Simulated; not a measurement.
**LiLaO2 (P2_1/c): H_O, q = −1**

How does the lattice of LiLaO2 (P2_1/c) respond to H_O at charge −1, and which states lie at the filling edge? The model is a cell of 64 host atoms with 1 O taken out and 1 H put in.

Main program and level: unnamed code; plane-wave PAW DFT, PBEsol; relaxation and single points of a defect supercell at fixed charge in a uniform background.

## Step 1: The structure

The cell holds 64 atoms: 16 Li, 16 La, 31 O and 1 H. Its edges and angles: a = 10.981 Å, b = 9.563 Å, c = 10.981 Å, α = 111.2°, β = 111.8°, γ = 111.1°. It derives from LiLaO2 (space group P2_1/c). Nearest the centre at fractional (0.417, 0.315, 0.529): H57 at 0.00 Å, Li1 at 1.91 Å, Li7 at 1.99 Å, La23 at 2.41 Å, La25 at 2.45 Å, La17 at 2.50 Å, Li12 at 2.87 Å, O40 at 3.02 Å. The cell carries charge −1.

The host's dielectric constants go in as inputs: (4.50, 4.58, 4.51) for the electrons alone, principal values (19.87, 20.07, 24.42) with the ions, from a response run on this crystal (DFPT, PBEsol) at that run's own cell.

The cell's shortest repeat is 9.6 Å.

## Step 2: Geometry, PBEsol

Each atom starts 0.05 Å or so off its site in a random direction. Forces are taken at one point at (¼, ¼, ¼). The cell holds 1 electron more than the neutral one, with a uniform background that keeps it neutral on the whole.

Input file qm1.relax/input.yaml:

```yaml
crystal:
  lattice:
    - [-7.10172383, 6.15869257, 5.67639954]
    - [4.55785073, -6.15869257, 5.72242795]
    - [7.10172383, 6.15869257, -5.67639954]
  atoms:
    - { symbol: Li, position: [0.33570452, 0.3238903, 0.34722589] }
    - { symbol: Li, position: [0.33570452, 0.8238903, 0.84722589] }
    - { symbol: Li, position: [0.83570452, 0.3238903, 0.84722589] }
    - { symbol: Li, position: [0.83570452, 0.8238903, 0.34722589] }
    - { symbol: Li, position: [0.02333559, 0.4261097, 0.26181421] }
    - { symbol: Li, position: [0.02333559, 0.9261097, 0.76181421] }
    - { symbol: Li, position: [0.52333559, 0.4261097, 0.76181421] }
    - { symbol: Li, position: [0.52333559, 0.9261097, 0.26181421] }
    - { symbol: Li, position: [0.16429548, 0.1761097, 0.65277411] }
    - { symbol: Li, position: [0.16429548, 0.6761097, 0.15277411] }
    - { symbol: Li, position: [0.66429548, 0.1761097, 0.15277411] }
    - { symbol: Li, position: [0.66429548, 0.6761097, 0.65277411] }
    - { symbol: Li, position: [0.47666441, 0.0738903, 0.73818579] }
    - { symbol: Li, position: [0.47666441, 0.5738903, 0.23818579] }
    - { symbol: Li, position: [0.97666441, 0.0738903, 0.23818579] }
    - { symbol: Li, position: [0.97666441, 0.5738903, 0.73818579] }
    - { symbol: La, position: [0.31346854, 0.49787746, 0.61403179] }
    - { symbol: La, position: [0.31346854, 0.99787746, 0.11403179] }
    - { symbol: La, position: [0.81346854, 0.49787746, 0.11403179] }
    - { symbol: La, position: [0.81346854, 0.99787746, 0.61403179] }
    - { symbol: La, position: [0.11615433, 0.25212254, 0.06559107] }
    - { symbol: La, position: [0.11615433, 0.75212254, 0.56559107] }
    - { symbol: La, position: [0.61615433, 0.25212254, 0.56559107] }
    - { symbol: La, position: [0.61615433, 0.75212254, 0.06559107] }
    - { symbol: La, position: [0.18653146, 0.00212254, 0.38596821] }
    - { symbol: La, position: [0.18653146, 0.50212254, 0.88596821] }
    - { symbol: La, position: [0.68653146, 0.00212254, 0.88596821] }
    - { symbol: La, position: [0.68653146, 0.50212254, 0.38596821] }
    - { symbol: La, position: [0.38384567, 0.24787746, 0.93440893] }
    - { symbol: La, position: [0.38384567, 0.74787746, 0.43440893] }
    - { symbol: La, position: [0.88384567, 0.24787746, 0.43440893] }
    - { symbol: La, position: [0.88384567, 0.74787746, 0.93440893] }
    - { symbol: O, position: [0.12729314, 0.05250471, 0.16469353] }
    - { symbol: O, position: [0.12729314, 0.55250471, 0.66469353] }
    - { symbol: O, position: [0.62729314, 0.05250471, 0.66469353] }
    - { symbol: O, position: [0.62729314, 0.55250471, 0.16469353] }
    - { symbol: O, position: [0.11218881, 0.19749529, 0.82478842] }
    - { symbol: O, position: [0.11218881, 0.69749529, 0.32478842] }
    - { symbol: O, position: [0.61218881, 0.19749529, 0.32478842] }
    - { symbol: O, position: [0.61218881, 0.69749529, 0.82478842] }
    - { symbol: O, position: [0.37270686, 0.44749529, 0.83530647] }
    - { symbol: O, position: [0.37270686, 0.94749529, 0.33530647] }
    - { symbol: O, position: [0.87270686, 0.44749529, 0.33530647] }
    - { symbol: O, position: [0.87270686, 0.94749529, 0.83530647] }
    - { symbol: O, position: [0.38781119, 0.30250471, 0.17521158] }
    - { symbol: O, position: [0.38781119, 0.80250471, 0.67521158] }
    - { symbol: O, position: [0.88781119, 0.30250471, 0.67521158] }
    - { symbol: O, position: [0.88781119, 0.80250471, 0.17521158] }
    - { symbol: O, position: [0.08328271, 0.18499896, 0.47130777] }
    - { symbol: O, position: [0.08328271, 0.68499896, 0.97130777] }
    - { symbol: O, position: [0.58328271, 0.18499896, 0.97130777] }
    - { symbol: O, position: [0.58328271, 0.68499896, 0.47130777] }
    - { symbol: O, position: [0.28630881, 0.06500104, 0.64828375] }
    - { symbol: O, position: [0.28630881, 0.56500104, 0.14828375] }
    - { symbol: O, position: [0.78630881, 0.06500104, 0.14828375] }
    - { symbol: O, position: [0.78630881, 0.56500104, 0.64828375] }
    - { symbol: O, position: [0.41671729, 0.31500104, 0.52869223] }
    - { symbol: O, position: [0.41671729, 0.81500104, 0.02869223] }
    - { symbol: O, position: [0.91671729, 0.31500104, 0.02869223] }
    - { symbol: O, position: [0.91671729, 0.81500104, 0.52869223] }
    - { symbol: O, position: [0.21369119, 0.43499896, 0.35171625] }
    - { symbol: O, position: [0.21369119, 0.93499896, 0.85171625] }
    - { symbol: O, position: [0.71369119, 0.43499896, 0.85171625] }
    - { symbol: O, position: [0.71369119, 0.93499896, 0.35171625] }
  supercell: [1, 1, 1]
  defects: [{ substitution: { at: 56, symbol: H } }]
total_charge: -1
basis:
  ecutwfc: 420
  xc_grid: 2
hamiltonian:
  xc: pbesol
kpoints:
  mp_grid: { grid: [1, 1, 1], shift: [0.25, 0.25, 0.25] }
scf:
  occupations: { method: fixed }
  max_iter: 100
output:
  forces: true
  charged_corrections:
    epsilon: [4.5, 4.58, 4.51]
    static_epsilon: [[20.94, 0.0, 1.74], [0.0, 19.87, 0.0], [1.74, 0.0, 23.55]]
relax:
  f_tol: 0.02
  max_steps: 80
  random_displacement: { amplitude: 0.05, seed: 2126 }
checkpoint:
  write: "../qm1.relax.run"
  compress: false
  write_wavefunctions: true
  write_every: 100000
```

Command:

```bash
> dft run input.yaml --threads 4 --pin off --max-ram 7536MiB --backend cpu --events-out ev --progress --plain --runs-dir out
```

Numbers of over 12 decimals in the logs are rounded to 6 here.

The log of the run:

```text
[... repeated set-up lines and file paths are left out, and long positions are rounded to six places ...]
Engine: dft, x86_64-unknown-linux-gnu
Pseudopotentials: kind: paw
Pseudopotential: Li, paw, valence charge 3, recommended cutoff 420 eV (normal), Li.paw
Pseudopotential: La, paw, valence charge 11, recommended cutoff 420 eV (normal), La.paw
Pseudopotential: O, paw, valence charge 6, recommended cutoff 420 eV (normal), O.paw
Pseudopotential: H, paw, valence charge 1, recommended cutoff 420 eV (normal), H.paw
Functional definition: PBEsol
  exchange = pbesol_x
  correlation = pbesol_c
Crystal: 64 atoms, lattice volume = 819.245 Å³
Basis set: ecut = 420 eV, 16015 PW (Γ), exchange–correlation on 150×128×150 points (8 copies of the dense FFT grid, shifted against one another)
Bands: 270, of which v1, the nominal top of the filled ones, is band 206 counted from 1 (205 counted from 0)
Symmetry: 1 space group operations
k-points: 1
Non-local potential: Li, projectors of the file, l = 0: 3, l = 1: 2, l = 2: 1
Non-local potential: La, projectors of the file, l = 0: 3, l = 1: 2, l = 2: 2, l = 3: 3
Non-local potential: O, projectors of the file, l = 0: 2, l = 1: 2, l = 2: 1
Non-local potential: H, projectors of the file, l = 0: 2, l = 1: 1
PAW form: soft (Blöchl's): semilocal exchange-correlation on the pseudo side does not see the compensation charge
PAW frozen core: La, regenerated for the run's functional, and the local potential with it (the file was generated under x = pbe(κ = 0.804, μ = 0.219515), c = pbe(β = 0.066725))
PAW frozen core: O, regenerated for the run's functional, and the local potential with it (the file was generated under x = pbe(κ = 0.804, μ = 0.219515), c = pbe(β = 0.066725))
PAW one-centre angular grid: Li, 110 points (default); XC on 64 Gauss nodes
PAW one-centre angular grid: La, 590 points (default); XC on 64 Gauss nodes
PAW one-centre angular grid: O, 110 points (default); XC on 64 Gauss nodes
PAW one-centre angular grid: H, 110 points (default); XC on 64 Gauss nodes
Initial density: superposition of atomic densities (neutral atoms scaled as one to the charged cell's electrons: chi_scale 0, normalization atom), corrected by the library's trained network
Initial wavefunctions: pseudopotential atomic-orbital guess
Functional: x = pbesol(κ = 0.804, μ = 0.123457), c = pbesol(β = 0.046)
SCF iter   1: F=—  HF=-119317.013346 eV  |F-HF|=—  |Δ(HF+E_count)|=         —  Δρ=2.41e-2  dr2=7.17e0  ethr=1.77e-3  ⟨swp⟩=6.0  Hψ=937  notcnv=0  defer=60
preconditioner: auto → Resta (q_TF=auto, 2.433 Å⁻¹)  ε∞=5.0  [insulator: Δε(μ)=0.711 eV  Ē_g=12.047 eV  n_scr=198 (ndim 8)  ℏωp=24.2 eV  f_vac=0.000  ε∞_Penn≈5.0]
SCF iter   2: F=—  HF=-119315.715031 eV  |F-HF|=—  |Δ(HF+E_count)|=    1.30e0  Δρ=9.44e-3  dr2=8.93e-1  ethr=1.74e-3  ⟨swp⟩=3.0  Hψ=389  notcnv=0  defer=56
SCF iter   3: F=—  HF=-119315.564214 eV  |F-HF|=—  |Δ(HF+E_count)|=   1.51e-1  Δρ=3.26e-3  dr2=2.17e-1  ethr=2.17e-4  ⟨swp⟩=3.0  Hψ=381  notcnv=0  defer=61
SCF iter   4: F=—  HF=-119315.527733 eV  |F-HF|=—  |Δ(HF+E_count)|=   3.65e-2  Δρ=1.39e-3  dr2=4.17e-2  ethr=5.27e-5  ⟨swp⟩=4.0  Hψ=417  notcnv=0  defer=62
SCF iter   5: F=—  HF=-119315.521622 eV  |F-HF|=—  |Δ(HF+E_count)|=   6.11e-3  Δρ=4.96e-4  dr2=3.19e-3  ethr=1.01e-5  ⟨swp⟩=5.0  Hψ=455  notcnv=0  defer=62
SCF iter   6: F=—  HF=-119315.521576 eV  |F-HF|=—  |Δ(HF+E_count)|=   4.61e-5  Δρ=2.75e-4  dr2=6.72e-4  ethr=7.74e-7  ⟨swp⟩=2.0  Hψ=367  notcnv=0  defer=62
SCF iter   7: F=—  HF=-119315.521517 eV  |F-HF|=—  |Δ(HF+E_count)|=   5.88e-5  Δρ=8.72e-5  dr2=8.39e-5  ethr=1.63e-7  ⟨swp⟩=2.0  Hψ=383  notcnv=0  defer=62
SCF iter   8: F=—  HF=-119315.521516 eV  |F-HF|=—  |Δ(HF+E_count)|=   9.73e-7  Δρ=2.92e-5  dr2=1.11e-5  ethr=2.04e-8  ⟨swp⟩=3.0  Hψ=392  notcnv=0  defer=62
SCF iter   9: F=-119315.521518 eV  HF=-119315.521518 eV  |F-HF|=2.12e-7  |Δ(HF+E_count)|=   2.10e-6  Δρ=9.80e-6  dr2=1.24e-6  ethr=2.43e-9  ⟨swp⟩=5.0  Hψ=688  notcnv=0
SCF 1 converged in 9 iterations: F = -119315.521518 eV  dr2 = 1.24e-6
  greatest PAW one-centre occupation: 1.000 electrons in one spin orbital (limit 2), on the Li atom at site 10 (counted from 0), in its partial waves of l = 0
relax step   1: F+E_penalty+E_count = -119315.52151811 eV  Δ(F+E_penalty+E_count) = +0.000e0 eV  max|allowed force component| = 8.305e-1 eV/Å  Δτ_max = 0.0000 Å  (9 SCF iters, dr2 threshold 1.00e-5 eV, accepted)
[... the SCF cycles and remarks between the steps are left out from here to the last step ...]
relax step   2: F+E_penalty+E_count = -119315.46126427 eV  Δ(F+E_penalty+E_count) = +6.025e-2 eV  max|allowed force component| = 1.581e0 eV/Å  Δτ_max = 0.1996 Å  (7 SCF iters, dr2 threshold 4.31e-5 eV, rejected (line search))
relax step   3: F+E_penalty+E_count = -119316.29296396 eV  Δ(F+E_penalty+E_count) = -7.714e-1 eV  max|allowed force component| = 3.211e-1 eV/Å  Δτ_max = 0.0975 Å  (9 SCF iters, accepted)
relax step   4: F+E_penalty+E_count = -119316.41138012 eV  Δ(F+E_penalty+E_count) = -1.184e-1 eV  max|allowed force component| = 1.728e-1 eV/Å  Δτ_max = 0.0977 Å  (6 SCF iters, dr2 threshold 6.44e-6 eV, accepted)
relax step   5: F+E_penalty+E_count = -119316.46939338 eV  Δ(F+E_penalty+E_count) = -5.801e-2 eV  max|allowed force component| = 1.163e-1 eV/Å  Δτ_max = 0.1462 Å  (6 SCF iters, dr2 threshold 4.46e-6 eV, accepted)
relax step   6: F+E_penalty+E_count = -119316.46982962 eV  Δ(F+E_penalty+E_count) = -4.362e-4 eV  max|allowed force component| = 2.875e-1 eV/Å  Δτ_max = 0.1952 Å  (7 SCF iters, dr2 threshold 3.92e-6 eV, accepted)
relax step   7: F+E_penalty+E_count = -119316.49550698 eV  Δ(F+E_penalty+E_count) = -2.568e-2 eV  max|allowed force component| = 5.003e-2 eV/Å  Δτ_max = 0.0947 Å  (5 SCF iters, dr2 threshold 3.74e-5 eV, accepted)
relax step   8: F+E_penalty+E_count = -119316.49027768 eV  Δ(F+E_penalty+E_count) = +5.229e-3 eV  max|allowed force component| = 1.154e-1 eV/Å  Δτ_max = 0.0771 Å  (8 SCF iters, rejected (line search))
relax step   9: F+E_penalty+E_count = -119316.50264484 eV  Δ(F+E_penalty+E_count) = -7.138e-3 eV  max|allowed force component| = 3.681e-2 eV/Å  Δτ_max = 0.0378 Å  (8 SCF iters, accepted)
relax step  10: F+E_penalty+E_count = -119316.50006058 eV  Δ(F+E_penalty+E_count) = +2.584e-3 eV  max|allowed force component| = 6.516e-2 eV/Å  Δτ_max = 0.0643 Å  (8 SCF iters, rejected (line search))
relax step  11: F+E_penalty+E_count = -119316.50457680 eV  Δ(F+E_penalty+E_count) = -1.932e-3 eV  max|allowed force component| = 3.263e-2 eV/Å  Δτ_max = 0.0228 Å  (8 SCF iters, accepted)
relax step  12: F+E_penalty+E_count = -119316.50483505 eV  Δ(F+E_penalty+E_count) = -2.583e-4 eV  max|allowed force component| = 1.568e-2 eV/Å  Δτ_max = 0.0062 Å  (5 SCF iters, dr2 threshold 5.76e-7 eV, accepted)
iter 1 solved again at ethr=6.61e-11 eV; its pass at ethr=3.10e-3 eV (dr2=2.72e-7 eV) is discarded
SCF iter   1: F=—  HF=-119316.504773 eV  |F-HF|=—  |Δ(HF+E_count)|=         —  Δρ=5.18e-6  dr2=2.73e-7  ethr=6.61e-11  ⟨swp⟩=1.0  Hψ=614  notcnv=0  defer=56
SCF iter   2: F=-119316.504835 eV  HF=-119316.504835 eV  |F-HF|=2.65e-9  |Δ(HF+E_count)|=   6.19e-5  Δρ=2.76e-6  dr2=8.37e-8  ethr=2.43e-11  ⟨swp⟩=3.0  Hψ=897  notcnv=0
SCF 13 converged in 2 iterations: F = -119316.504835 eV  dr2 = 8.37e-8
relax step  13: F+E_penalty+E_count = -119316.50483515 eV  Δ(F+E_penalty+E_count) = -9.093e-8 eV  max|allowed force component| = 1.571e-2 eV/Å  Δτ_max = 0.0000 Å  (2 SCF iters, accepted)
NSCF: frozen V_eff on 1 k-points
the band table was solved once a step of the walk had ended and its energy, with any forces and stress, was formed, with the checks that follow a solve (1366 applications of the Hamiltonian). They found nothing against the state; [...]
SCF converged after 2 iterations
Free energy (F): -119316.504835 eV
Harris-Foulkes:  -119316.504835 eV  (|F-HF|=2.65e-9)
Internal energy: -119316.504835 eV  (E = F + TS)
E sigma→0 (E₀):  -119316.504835 eV
Fermi energy:    11.838284 eV
--- Per-component energies (eV) ---
  E_band       = -1294.560445
  E_kinetic    = 8927.835950
  E_local      = -16088.013669  (includes V_loc(G=0)·N_el)
  E_nonlocal   = 2542.176803
  E_hartree    = 5613.808247
  E_xc         = -4704.909850
  E_vxc        = -5557.420282  (∫ρ·V_xc dr)
  E_paw        = -90306.584606  (= ΣΔE_a)
  E_vpaw       = -2346.829981  (= ΣTr[D̂ρ^β])
  E_aug_tail   = 0.073885  (compensation charges beyond the density's cutoff)
  E_ewald      = -25304.697672
  E_core_change = 3.806076  (= ΣΔE_core)
  E_smearing   = -0.000000  (= −TS)
  E_closure    = 0.000000  (closes the sum)
  E_deformation_potential = -20.539276  (in the stress; not in F)
  Σ components = -119316.504835   (vs F -119316.504835, Δ=0.00e0)
--- Forces (eV/Å), atoms counted from 1 ---
  atom   1  Li     0.00371753    -0.00017330     0.00038503
  atom   2  Li    -0.00020505     0.00181152    -0.00143528
  [... 4 atoms left out ...]
  atom   7  Li    -0.00478705    -0.00017029     0.00244934
  [... 4 atoms left out ...]
  atom  12  Li    -0.00014098    -0.00475607     0.00202300
  [... 4 atoms left out ...]
  atom  17  La    -0.00056454     0.00102572    -0.00361128
  [... 5 atoms left out ...]
  atom  23  La    -0.00500267     0.00131117    -0.00748407
  [... 1 atom left out ...]
  atom  25  La     0.00016497    -0.00466367     0.00704617
  [... 14 atoms left out ...]
  atom  40  O     -0.00435385     0.00297335     0.00013462
  [... 1 atom left out ...]
  atom  42  O      0.00573478    -0.00384910     0.00301328
  [... 6 atoms left out ...]
  atom  49  O     -0.00383398     0.00567508    -0.00260986
  [... 7 atoms left out ...]
  atom  57  H      0.00040331    -0.00147535    -0.00155624
  [... 7 atoms left out ...]
  max |Σ_I F_I| component: 2.84e-5 eV/Å
--- Charged-cell corrections in eV (Makov–Payne, q = -1.000 e, ε = [[20.940, 0.000, 1.740], [0.000, 19.870, 0.000], [1.740, 0.000, 23.550]]) ---
  F (periodic)     = -119316.504835  (uncorrected; the corrections below are reported, never added to it)
  E_corr1          = +0.103348  (monopole, q²α_M/2ε̄L, of the cell on which ε is isotropic)
  F Makov-Payne    = -119316.401487  (F + E_corr1; no measured alignment; for a localised charge, not one spread in a band: unchecked)
  no potential alignment in this run, which stands beside a crystal: run the host's input off dft write-host-input, and read the two finished runs by dft place-levels (neither reads a slab, a wire or a sheet, whose cell leaves a vacuum)
--- Band table (eV) ---
  k-point 0: bands = ["-34.1363", "-34.0955", "-34.0879", "-34.0825", [... 262 left out ...] "13.9836", "13.9890", "14.0000", "14.0045"]
--- Relaxed structure (13 steps of the walk, 10 accepted, 0 SCFs on fresh bases) ---
  F+E_penalty+E_count = -119316.50483515 eV   max|allowed force component| = 1.571e-2 eV/Å
  atoms:
    - { symbol: Li, position: [0.342208, 0.335362, 0.335832] }
    - { symbol: Li, position: [0.333061, 0.824616, 0.849617] }
    [... 4 atoms left out ...]
    - { symbol: Li, position: [0.527085, 0.429863, 0.782239] }
    [... 4 atoms left out ...]
    - { symbol: Li, position: [0.666277, 0.678742, 0.650306] }
    [... 4 atoms left out ...]
    - { symbol: La, position: [0.316048, 0.502069, 0.616499] }
    [... 5 atoms left out ...]
    - { symbol: La, position: [0.617355, 0.258260, 0.565869] }
    [... 1 atom left out ...]
    - { symbol: La, position: [0.190686, 0.003781, 0.384923] }
    [... 14 atoms left out ...]
    - { symbol: O, position: [0.609513, 0.692103, 0.821232] }
    [... 1 atom left out ...]
    - { symbol: O, position: [0.376260, 0.944358, 0.335416] }
    [... 6 atoms left out ...]
    - { symbol: O, position: [0.091494, 0.190296, 0.471091] }
    [... 7 atoms left out ...]
    - { symbol: H, position: [0.420569, 0.313182, 0.569656] }
    [... 7 atoms left out ...]
```

Run time: 1.7 min. Hardware: 4 threads of Intel Xeon Platinum 8259CL at 2.50GHz (Skylake/Cascade Lake), shared host; peak memory 1.6 GiB.

The steps of the relaxation:

```
step  energy less that of the first step (eV)  largest force component (eV/Å)
   1                                   0.0000                          0.8305
   2                                   0.0603                          1.5811
   3                                  -0.7714                          0.3211
   4                                  -0.8899                          0.1728
   5                                  -0.9479                          0.1163
   6                                  -0.9483                          0.2875
   7                                  -0.9740                          0.0500
   8                                  -0.9688                          0.1154
   9                                  -0.9811                          0.0368
  10                                  -0.9785                          0.0652
  11                                  -0.9831                          0.0326
  12                                  -0.9833                          0.0157
  13                                  -0.9833                          0.0157
```

Relaxation steps 2, 8, 10 were tried and not accepted.

The atoms that moved most (Å, from the sites as typed, ahead of the random displacement, the mean shift of all atoms taken out):

```csv
atom,dx,dy,dz,length
H57,0.251,0.287,-0.226,0.443
Li1,-0.079,-0.101,0.162,0.207
Li7,0.132,0.125,-0.078,0.198
O39,-0.114,0.036,0.039,0.126
O45,0.007,-0.125,0.006,0.125
O49,-0.040,0.016,0.073,0.085
La18,0.073,0.032,0.015,0.081
Li6,-0.018,-0.002,-0.073,0.075
```

The largest force component ends at 0.0157 eV/Å, within the tolerance of 0.02 eV/Å. The energy fell by 0.98 eV, counted from the randomly displaced start.

Neighbours of H57 at the end:

| atom | distance (Å) |
| --- | --- |
| Li7 | 1.792 |
| La25 | 2.391 |
| La23 | 2.412 |
| La17 | 2.470 |
| Li1 | 2.503 |
| O40 | 2.854 |
| O49 | 2.955 |
| O63 | 2.956 |
| O53 | 2.963 |

(Continued in part 2 of 2.)

[Logs are printed without paths, hosts, clocks, repeated set-up lines and the standing remarks that a program may print on its own settings, such as how far it seeks lower states.]

[Hosts, paths, dates, database ids (printed as entryN), source tags and the programs' standing remarks are cut or masked in the printed files.]

[A defect's name tells the site on which it was built; relaxed atoms can leave that site.]

[For some hosts the program warned that the k-mesh of the response run may be too coarse for force constants and the static dielectric constant; such warnings are not shown here.]
